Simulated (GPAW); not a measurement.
Computed results, one entry a study.

```
! title: How SiC (Moissanite 3C) absorbs and reflects light
! method: DFT, PBE, plane-wave PAW (GPAW data sets), scalar-relativistic, RPA, optical limit (and 2 further levels or steps)
! program: GPAW 26.7.0
! settings of one run: response mesh 16×16×16, line width 0.12 eV, local field cutoff 70 eV, cutoff 550 eV, RPA kernel
! cost: 3 runs, 49 s in all on 1 thread of Arm Neoverse V1, shared host (the runs of this entry)
! notes: Excitons and phonon-assisted transitions are missing; PBE gaps are as a rule too small, which pulls the onset down and ε∞ up. Distinct maxima of Im ε, read by a parabola through the highest points, lie at 6.91 eV (21), 7.80 eV (11), 8.28 eV (14) and 11.85 eV (3.9).
! electronic dielectric constant ε∞, mean over x, y and z (by symmetry where fewer were run) (RPA): 6.63
! main peak of Im epsilon, first axis: 6.91 eV
CELL_PARAMETERS angstrom
0.00000 2.17900 2.17900
2.17900 0.00000 2.17900
2.17900 2.17900 0.00000
ATOMIC_POSITIONS crystal
Si 0.00000 0.00000 0.00000
C 0.75000 0.75000 0.75000
```

[Machine, clock and banner lines and Python warnings are left out of the logs.]

[Logs are printed without paths, hosts, clocks, repeated set-up lines and the standing remarks that a program may print on its own settings, such as how far it seeks lower states.]

[Hosts, paths, dates, database ids (printed as entryN), source tags and the programs' standing remarks are cut or masked in the printed files.]
